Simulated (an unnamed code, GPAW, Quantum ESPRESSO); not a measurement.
# PbO2: valence-band photoemission, part 3 of 3

What would valence photoemission of PbO2 look like, and what sets its shape?

unnamed code, Quantum ESPRESSO 7.5 and GPAW 26.7.0; DFT, PBE, plane-wave PAW, default files, scalar-relativistic (the session's first sound run).

So far. Step 2 (The base run): At this lattice the functional leaves a pressure of 8.9 GPa, which widens the bands against the functional's own equilibrium. Step 5 (Quantum ESPRESSO: self-consistent run): The run ends at a pressure of 8.43 GPa, with forces up to 0.055 eV/Å.

## 9. GPAW, plane waves

This step: DFT, PBE, PAW datasets of GPAW, plane waves, scalar-relativistic (GPAW 26.7.0).

GPAW, with its own PAW datasets and plane waves, is a further check on the main run's cell.

Contents of run.py:

```python
import json
import numpy as np
from ase import Atoms
from ase.parallel import paropen
from gpaw import GPAW, PW, FermiDirac, Mixer, MixerDif, setup_paths

atoms = Atoms(['Pb', 'Pb', 'O', 'O', 'O', 'O'],
              cell=[[4.9577, 0.0, 0.0], [0.0, 4.9577, 0.0], [0.0, 0.0, 3.3879]],
              scaled_positions=[[0.5, 0.5, 0.5], [0.0, 0.0, 0.0], [0.8072, 0.1928, 0.5], [0.6928, 0.6928, 0.0], [0.1928, 0.8072, 0.5], [0.3072, 0.3072, 0.0]],
              pbc=(True, True, True))
params = dict(mode=PW(500),
              xc='PBE',
              kpts={'size': (6, 6, 8), 'gamma': True},
              occupations=FermiDirac(0.02),
              nbands=-16,
              maxiter=200,
              txt='gs.txt')
atoms.calc = calc = GPAW(**params)
atoms.get_potential_energy()
ef = calc.get_fermi_level()
nk, ns = len(calc.get_ibz_k_points()), calc.get_number_of_spins()
out = dict(free=atoms.get_potential_energy(force_consistent=True), ef=ef, nel=calc.get_number_of_electrons(), cell=atoms.cell[:], frac=atoms.get_scaled_positions(wrap=False),
           eig=[[calc.get_eigenvalues(k, s) for k in range(nk)] for s in range(ns)], forces=atoms.get_forces(apply_constraint=False))
dense = calc.fixed_density(kpts={'size': (8, 8, 10), 'gamma': True}, txt='dos.txt')
out['eig_dense'] = [[dense.get_eigenvalues(k, s) for k in range(len(dense.get_ibz_k_points()))] for s in range(ns)]
dos = dense.dos(shift_fermi_level=False)
e = ef + np.arange(-30, 12, 0.05)
out['e'], out['dos'] = e - ef, dos.raw_dos(e, width=0.1)
kpts = [[0.0, 0.0, 0.0], [0.0, 0.05, 0.0], [0.0, 0.1, 0.0], [0.0, 0.15, 0.0], ..., [0.5, 0.5, 0.5]]  # list cut here
bands = calc.fixed_density(kpts=kpts, symmetry='off', txt='bands.txt', convergence={'bands': -4})
out['band_e'] = [[bands.get_eigenvalues(k, s) for k in range(len(kpts))] for s in range(ns)]
with paropen('out.json', 'w') as f:
    json.dump(out, f, default=lambda a: a.tolist())
```

Run with:

```bash
OMP_NUM_THREADS=1 mpirun -n 4 gpaw python run.py > run.log
```

This step gave:

```
free energy            : -31.71 eV
Fermi energy           : 5.229 eV
DOS at the Fermi level : 0.307 states/eV/cell
```

The electronic bands at the labelled points (eV, zero at the Fermi level; # counts the bands kept):

```
    point     #9    #10    #11    #12   #13   #14   #15   #16
        Γ  -0.66  -0.62  -0.61  -0.60  0.04  4.45  5.91  5.91
  halfway  -0.65  -0.64  -0.59  -0.19  0.69  3.95  6.15  6.24
        X  -0.67  -0.67  -0.43  -0.43  2.58  2.58  6.53  6.53
  halfway  -0.67  -0.67  -0.52  -0.52  2.80  2.80  6.69  6.70
        M  -0.67  -0.67  -0.55  -0.55  3.00  3.00  6.83  6.83
  halfway  -0.67  -0.65  -0.63  -0.32  1.51  3.66  6.41  6.47
        Γ  -0.66  -0.62  -0.61  -0.60  0.04  4.45  5.91  5.91
  halfway  -1.80  -0.62  -0.62  -0.35  1.84  4.70  7.74  7.74
        Z  -1.19  -1.19  -0.85  -0.85  3.93  3.93  8.99  9.00
  halfway  -1.03  -1.03  -0.74  -0.74  4.07  4.07  8.10  8.10
        R  -0.86  -0.86  -0.22  -0.22  4.25  4.25  7.41  7.41
  halfway  -0.73  -0.73  -0.62  -0.62  3.53  3.53  7.98  7.98
        A  -0.74  -0.74  -0.59  -0.59  2.97  2.97  8.39  8.39
  halfway  -0.93  -0.90  -0.72  -0.40  3.62  4.07  7.34  9.21
        Z  -1.19  -1.19  -0.85  -0.85  3.93  3.93  8.99  9.00
jump to X  -0.67  -0.67  -0.43  -0.43  2.58  2.58  6.53  6.53
  halfway  -0.71  -0.71  -0.62  -0.62  3.49  3.49  7.90  7.90
        R  -0.86  -0.86  -0.22  -0.22  4.25  4.25  7.41  7.41
jump to M  -0.67  -0.67  -0.55  -0.55  3.00  3.00  6.83  6.83
  halfway  -0.58  -0.58  -0.57  -0.57  3.12  3.12  7.99  7.99
        A  -0.74  -0.74  -0.59  -0.59  2.97  2.97  8.39  8.39
```

The DOS has structure finer than the step of the table below, so its rows give means over 0.5 eV, whole bins alone (the curve runs from -19.6 to 7.9 eV). Peaks (eV: height): -18.00: 9.86, -15.10: 44.1, -0.60: 15.4.

The DOS by E, zero at the Fermi level; means over each step:

E (eV), DOS (states/eV/cell) and a bar:
```
    -19.0        0.0 
    -18.5        1.0 #
    -18.0        7.0 #########
    -17.5        5.4 #######
    -17.0        2.5 ###
    -16.5        0.1 
    -16.0        0.0 
    -15.5        6.7 #########
    -15.0       23.7 ##############################
    -14.5        2.9 ####
    -14.0        1.8 ##
    -13.5        3.2 ####
    -13.0        1.8 ##
    -12.5        0.0 
    -12.0        0.0 
    -11.5        0.0 
    -11.0        0.0 
    -10.5        0.0 
    -10.0        0.0 
     -9.5        0.0 
     -9.0        0.0 
     -8.5        0.0 
     -8.0        1.0 #
     -7.5        2.1 ###
     -7.0        1.7 ##
     -6.5        1.2 ##
     -6.0        0.8 #
     -5.5        0.6 #
     -5.0        0.4 
     -4.5        1.3 ##
     -4.0        2.5 ###
     -3.5        3.9 #####
     -3.0        3.9 #####
     -2.5        2.9 ####
     -2.0        3.6 #####
     -1.5        3.5 ####
     -1.0        7.8 ##########
     -0.5       10.1 #############
      0.0        0.8 #
      0.5        0.1 
      1.0        0.2 
      1.5        0.3 
      2.0        0.4 #
      2.5        0.7 #
      3.0        1.7 ##
      3.5        2.0 ##
      4.0        1.7 ##
      4.5        0.9 #
      5.0        0.0 
      5.5        0.0 
      6.0        0.2 
      6.5        1.2 #
      7.0        1.1 #
      7.5        2.2 ###
```

## 10. The programs side by side

Each program ran the same cell and functional with its own potentials and basis. Levels are from each run's zero of energy.

```
quantity  unnamed  QE  GPAW
```

## 11. Outcome

```yaml
least_gap_on_the_mesh_and_the_path: under 0.05 eV or none
strongest_listed_peak_within_13_ev_of_the_zero_at_1486p7_ev: 0.6 eV binding, mostly Pb 5d
strongest_listed_peak_within_13_ev_of_the_zero_at_21p2_ev: 0.6 eV binding, mostly O 2p
pbe_16_s_on_4_threads: no clear gap, highest Al Kα peak within 13 eV at 0.6 eV (Pb 5d)
spin_orbit_85_s_on_4_threads: no clear gap, highest Al Kα peak within 13 eV at 0.6 eV (Pb 5d)
volume_x_0p92_7p3_s_on_4_threads: no clear gap, highest Al Kα peak within 13 eV at 0.7 eV (Pb 5d)
qe: no clear gap, highest Al Kα peak within 13 eV at 0.6 eV (Pb 5d)
```

In words: PbO2 is without a gap at the base level, and its valence spectrum changes with photon energy as the shells' cross sections do. At 21.2 eV the valence spectrum has its highest listed peaks within 10.8 eV at 0.6 eV (O 2p) and 3.1 eV (O 2p). The shell named is the one with most of the intensity, cross sections included, not always the one with most states there. At 21.2 eV the area is led by O 2p (94 %), at 5414.7 eV by Pb 5d (90 %), a shell that the model's window at 21.2 eV leaves out. Kohn–Sham levels aren't quasiparticle energies, so peak positions are approximate. Semilocal functionals underbind filled localised shells, so the Pb 5d peak should lie deeper in a measurement, and spin–orbit coupling splits d and f lines of heavy atoms. Each run has its own recipe for the spectra (widths, photon energies, in some runs the light), so peak heights and places can differ between runs for that reason too. The k-mesh shows a small opening between filled and empty bands, but along the path they come within 0.05 eV of each other or close in steeply between the sampled points, which is below what this mesh and smearing resolve, so no gap is quoted; energies count from the top of the filled bands on the mesh, a little under the Fermi level.

[Logs are printed without paths, hosts, clocks, repeated set-up lines and the standing remarks that a program may print on its own settings, such as how far it seeks lower states.]

[Hosts, paths, dates, database ids (printed as entryN), source tags and the programs' standing remarks are cut or masked in the printed files.]

[Maps of the electrostatic potential energy from the unnamed code leave out the sawtooth potential of an applied field or a dipole correction, so their vacuum need not be flat; work functions include it.]

[Peak lists hold at most the 14 tallest peaks of each spectrum; further lines can be left out.]
